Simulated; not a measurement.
**Quasiparticle gap of AlAs (F-43m)**

Wanted: the fundamental gap of AlAs (F-43m) with a many-body correction, and what it costs.

Calculated with an electronic-structure code; PBE, then G0W0 on it, plane waves, PAW.

**The experiments to reproduce.**

- Gap 3.018 eV: lowest direct gap at Gamma; earlier measurement quoted from literature, technique not stated; 300 K; bulk crystal (pure AlAs, literature value used as model input) (quoted in “Simultaneous Measurement of Mid-Infrared Refractive Indices in Thin-Film Heterostructures: Methodology and Results for GaAs/AlGaAs”, 2023, arxiv:2301.08293).

Report form: the programs' logs are mostly left out.

**1. The structure**

Symmetry: F-43m, No. 216, cubic system. The conventional cell has a = 5.661 Å, b = 5.661 Å, c = 5.661 Å, α = 90.00°, β = 90.00°, γ = 90.00°. Al has 4 As at 2.45 Å nearest. Nearest to As lie 4 Al at 2.45 Å. Farther neighbours are not listed.

The cell and positions come from the Crystallography Open Database and are kept as given unless a step says otherwise.

**2. Bands along the symmetry lines**

Levels along a band path, at the cheap level, show where the edges lie and whether the meshes to come will hold them.

This step: DFT, PBE, plane waves, PAW; PAW set soft_1.

input.yaml

```yaml
crystal:
  lattice:
    - [0.0, 2.8304, 2.8304]
    - [2.8304, 0.0, 2.8304]
    - [2.8304, 2.8304, 0.0]
  atoms:
    - { symbol: Al, position: [0.0, 0.0, 0.0] }
    - { symbol: As, position: [0.25, 0.25, 0.25] }
kpoints:
  mp_grid: { grid: [8, 8, 8] }
  band_path:
    path:
      - [[0.0, 0.0, 0.0], [-0.5, -0.5, 0.0], [-0.375, -0.375, 0.25]]
      - [[-0.375, 0.0, 0.375], [0.0, 0.0, 0.0], [0.0, 0.0, 0.5], [-0.5, -0.25, 0.25], [-0.5, -0.5, 0.0]]
    npoints: 10
hamiltonian:
  xc: pbe
  pseudopotentials: { kind: paw, paw: { folder: soft_1 } }
scf:
  occupations: { method: fermi_dirac, width: 0.02 }
  n_extra_bands: 4
output:
  eigenvalues: true
  write_density: true
  write_potential: true
  elf: true
  volumetric_format: npy
```

Run with:

```bash
dft run input.yaml --threads 3 --pin off --max-ram 92160MiB --backend cuda --events-out ev --progress --plain --runs-dir out --devices 1 --max-vram 13GiB
```

Run time: 16 s. Hardware: 1 × NVIDIA H100 80GB HBM3 (shared by 6 runs) with 3 threads of AMD EPYC 7R13 (Zen 3), shared host; peak memory 0.9 GiB.

Numbers from this step:

| Property | Result |
| --- | --- |
| filled bands | 9 |
| gap | 1.445 eV |
| valence top at | Γ |
| conduction bottom at | X |
| least direct gap | 2.056 eV |

The gap is indirect, with the least direct gap 0.61 eV higher.

The electronic bands at the labelled points (eV, zero at the top of the highest nominally filled band):

| point | band 6 | band 7 | band 8 | band 9 | band 10 | band 11 | band 12 | band 13 |
| --- | --- | --- | --- | --- | --- | --- | --- | --- |
| Γ | -11.86 | 0.00 | 0.00 | 0.00 | 2.06 | 4.30 | 4.30 | 4.30 |
| halfway | -11.09 | -3.21 | -1.34 | -1.34 | 2.60 | 3.78 | 6.85 | 6.85 |
| X | -9.90 | -5.42 | -2.17 | -2.17 | 1.45 | 2.30 | 10.33 | 10.33 |
| halfway | -9.89 | -5.34 | -2.71 | -2.07 | 1.80 | 3.03 | 9.53 | 9.59 |
| U | -9.93 | -5.16 | -3.40 | -1.79 | 2.25 | 4.98 | 8.18 | 8.33 |
| jump to K | -9.93 | -5.16 | -3.40 | -1.79 | 2.25 | 4.98 | 8.18 | 8.33 |
| halfway | -11.02 | -3.68 | -1.99 | -0.46 | 3.72 | 4.97 | 5.19 | 5.93 |
| Γ | -11.86 | 0.00 | 0.00 | 0.00 | 2.06 | 4.30 | 4.30 | 4.30 |
| halfway | -11.29 | -3.38 | -0.48 | -0.48 | 2.63 | 4.92 | 4.92 | 6.46 |
| L | -10.45 | -5.56 | -0.82 | -0.82 | 2.15 | 4.69 | 4.69 | 7.76 |
| halfway | -10.19 | -5.25 | -2.68 | -1.53 | 3.68 | 4.26 | 6.69 | 7.65 |
| W | -9.87 | -5.08 | -3.17 | -2.81 | 4.33 | 5.65 | 5.72 | 6.07 |
| halfway | -9.88 | -5.27 | -2.68 | -2.53 | 2.50 | 3.41 | 8.13 | 8.86 |
| X | -9.90 | -5.42 | -2.17 | -2.17 | 1.45 | 2.30 | 10.33 | 10.33 |

Electrostatic potential energy in the ac plane of a cell with a along [110], b along [-110] and c along [001] of the cube at fractional y = 0.000, with atoms of Al and As within 0.2 Å of it. With pseudopotentials it is smooth inside the atoms' cores, unlike the true potential.

Ten even steps from '0' (-9 eV) to '9' (21 eV), each cell a mean:
```
6103434420461034344204
0022000131000220001310
2330275023223302750232
5530699114555306991145
6540275025665402750256
6653000145666530001456
6665433556666654335566
6666555566666665555666
6666666666666666666666
6666666666666666666666
5566666665555666666655
4455666555444556665554
0145566542101455665421
2014565530120145655301
9204555420692045554206
```
Columns run along a (8.0 Å; values clipped at the 3rd and 97th percentile), rows up along c (5.7 Å), edges of the conventional cell, whose origin can differ from the input's. Atoms in or near the plane, at fractional coordinates: Al at (0.50, 0.00), Al at (0.00, 0.00), As at (0.75, 0.75), As at (0.25, 0.75).

Valence density in the ac plane of a cell with a along [110], b along [-110] and c along [001] of the cube at fractional y = 0.000, with atoms of Al and As within 0.2 Å of it. It is the smooth field of the valence electrons, not physical close to the nuclei.

Ten steps, logarithmic in the rise over the least value, from '0' (0 e/Å³) to '9' (36 e/Å³), each cell a mean:
```
0011111110000111111100
0111232211001112322110
0112576311001125763110
0012798411000127984110
0012576310000125763100
0001232100000012321000
0000111000000001110000
0000000000000000000000
0000000000000000000000
0000000000000000000000
0000000000000000000000
0000000000000000000000
0000000000000000000000
0000000000000000000000
0000000000000000000000
```
Columns run along a (8.0 Å), rows up along c (5.7 Å), edges of the conventional cell, whose origin can differ from the input's. Atoms in or near the plane, at fractional coordinates: Al at (0.50, 0.00), Al at (0.00, 0.00), As at (0.75, 0.75), As at (0.25, 0.75).

**3. One-shot GW**

Now the one-shot GW correction: screening in the RPA, then the self-energy of the levels asked for. This step takes hard PAW files.

This step: G0W0 on PBE, plane waves, PAW.

input.yaml

```yaml
crystal:
  lattice:
    - [0.0, 2.8304, 2.8304]
    - [2.8304, 0.0, 2.8304]
    - [2.8304, 2.8304, 0.0]
  atoms:
    - { symbol: Al, position: [0.0, 0.0, 0.0] }
    - { symbol: As, position: [0.25, 0.25, 0.25] }
kpoints:
  mp_grid: { grid: [8, 8, 8] }
hamiltonian:
  xc: pbe
  pseudopotentials: { kind: paw, source: dft }
scf:
  occupations: { method: fixed }
gw:
  n_empty_bands: 762
  ecut_chi: 380
  qp_bands: [v2, c2]
  qp_kpoints: band_edges
  screening: { model: contour_deformation }
```

Wall time 8.7 min (1 × NVIDIA H100 80GB HBM3 (shared by 6 runs) with 3 threads); peak memory 5.4 GiB.

This step gave:

```yaml
bands_summed: 775
rpa_eps_infinity_on_this_mesh_eigenvalues: 9.083, 9.083, 9.083
plane_waves_in_the_screening_matrix: 749
q_points_in_the_mesh: 512
g0w0_gap_on_the_mesh: 2.236 eV
k_of_the_valence_top: 0, 0, 0
k_of_the_conduction_bottom: 0, -0.5, -0.5
starting_gap_on_the_mesh: 1.443 eV
z_at_the_valence_top: 0.7718
z_at_the_conduction_bottom: 0.7918
least_direct_g0w0_gap_on_the_computed_points: 2.990 eV
```

The gap on the mesh goes from 1.44 eV to 2.24 eV, a correction of +0.79 eV. Between the two edge states, bare exchange in place of the xc potential would open the gap by 5.33 eV, and correlation takes back 4.53 eV.

Limits: finite bands, cutoff and mesh; no spin-orbit coupling. v1 is the top filled band, c1 the lowest empty one. Levels before and after the correction, in eV, zero at the valence-band top of each column:

|  | conduction bottom | valence top |
| --- | --- | --- |
| Kohn-Sham | 1.44 | 0.00 |
| G0W0 | 2.24 | 0.00 |

|  | level | occupation | energy (eV) |
| --- | --- | --- | --- |
| Kohn-Sham | Γ v2-v1 | 2 | 0.000 |
| Kohn-Sham | Γ c1 | 0 | 2.053 |
| Kohn-Sham | Γ c2 | 0 | 4.299 |
| Kohn-Sham | (0 -0.5 -0.5) v2-v1 | 2 | -2.169 |
| Kohn-Sham | (0 -0.5 -0.5) c1 | 0 | 1.443 |
| Kohn-Sham | (0 -0.5 -0.5) c2 | 0 | 2.302 |
| G0W0 | Γ v2-v1 | 2 | 0.000 |
| G0W0 | Γ c1 | 0 | 2.990 |
| G0W0 | Γ c2 | 0 | 5.286 |
| G0W0 | (0 -0.5 -0.5) v2-v1 | 2 | -2.195 |
| G0W0 | (0 -0.5 -0.5) c1 | 0 | 2.236 |
| G0W0 | (0 -0.5 -0.5) c2 | 0 | 3.155 |

The parts of the quasiparticle energy at the two band edges (eV; QP = start + Σx + Σc − Vxc):

| run | edge | start | Σx | Σc | Vxc | Z | QP |
| --- | --- | --- | --- | --- | --- | --- | --- |
| G0W0 | valence top | 7.08 | -15.69 | 0.87 | -13.95 | 0.77 | 6.20 |
| G0W0 | conduction bottom | 8.52 | -5.57 | -3.66 | -9.15 | 0.79 | 8.44 |

**4. Spin-orbit coupling**

Spin-orbit coupling can split or shift the edges; a non-collinear run measures by how much.

This step: DFT, PBE with spin-orbit coupling, plane waves, PAW; PAW set soft_1.

input.yaml

```yaml
crystal:
  lattice:
    - [0.0, 2.8304, 2.8304]
    - [2.8304, 0.0, 2.8304]
    - [2.8304, 2.8304, 0.0]
  atoms:
    - { symbol: Al, position: [0.0, 0.0, 0.0] }
    - { symbol: As, position: [0.25, 0.25, 0.25] }
kpoints:
  mp_grid: { grid: [8, 8, 8] }
  band_path:
    path:
      - [0.0, 0.0, 0.0]
      - [-0.5, -0.5, 0.0]
      - [-0.375, -0.375, 0.25]
      - [-0.375, 0.0, 0.375]
      - [0.0, 0.0, 0.5]
      - [-0.5, -0.25, 0.25]
    npoints: 1
hamiltonian:
  xc: pbe
  pseudopotentials: { kind: paw_fr, paw: { folder: soft_1 } }
scf:
  occupations: { method: fixed }
  n_extra_bands: 8
magnetization:
  noncollinear: true
  spin_orbit: true
output:
  eigenvalues: true
```

Wall time 6.7 s (1 × NVIDIA H100 80GB HBM3 (shared by 6 runs) with 3 threads); peak memory 0.97 GiB; 6.2 s of CPU time.

This step gave:

* gap: 1.348 eV
* valence top at: Γ
* conduction bottom at: X
* least direct gap: 1.960 eV

The gap stands −0.10 eV against PBE.

With spin-orbit coupling the PBE gap goes from 1.445 eV to 1.348 eV, a change of −0.098 eV, read at the same corners and edge points and on the mesh. Added to the G0W0 gap, 2.236 eV, it gives 2.139 eV.

**5. Results**

```json
{"PBE gap": "1.45 eV, indirect", "G0W0 gap on the mesh": "2.24 eV, from k = Γ to k = (0.000, -0.500, -0.500)", "with the spin-orbit change": "2.14 eV", "GW settings": "8×8×8 mesh, 762 empty bands, screening to 380 eV, hard PAW files", "known limits": "not at the basis limit"}
```

The correction moves the gap on the mesh from 1.44 eV to 2.24 eV (+0.79 eV): the valence edge shifts by −0.88 eV and the conduction edge by −0.08 eV on the run's own scale. Z is 0.77 and 0.79 at the edges, as usual for well-defined quasiparticles. The GW step took 8.7 min, about 32 times the 16 s of the PBE step. The run is at finite bands, cutoff and mesh; with a second rung (420 bands and 250 eV gave 2.21 eV, 775 bands and 380 eV 2.24 eV), a line in one over the bands estimates the limit at 2.27 eV on this mesh. Against experiment, by G0W0@PBE with the spin-orbit change: the direct gap of 2.89 eV lies −0.12 eV from the measured 3.018 eV (direct, 300 K, quoted 2023). An exciton line or allowed optical edge lies below the quasiparticle gap by the binding energy; a forbidden edge can push the onset above it. The step to the limit would move the fundamental gap by +0.04 eV. The calculation has static nuclei and no excitons; a measured gap holds zero-point and thermal motion, which mostly lowers it.

[Paths, hosts, dates, memory and timing lines, banners, echoed tables and standing remarks are left out of the program output.]

[Logs are printed without paths, hosts, clocks, repeated set-up lines and the standing remarks that a program may print on its own settings, such as how far it seeks lower states.]

[Runs of the session that timed out or met a known fault of the program may be left out.]

[Cells called generated may have been cut or substituted from an entry of the Crystallography Open Database or the Materials Project.]

[Hosts, paths, dates, database ids (printed as entryN), source tags and the programs' standing remarks are cut or masked in the printed files.]
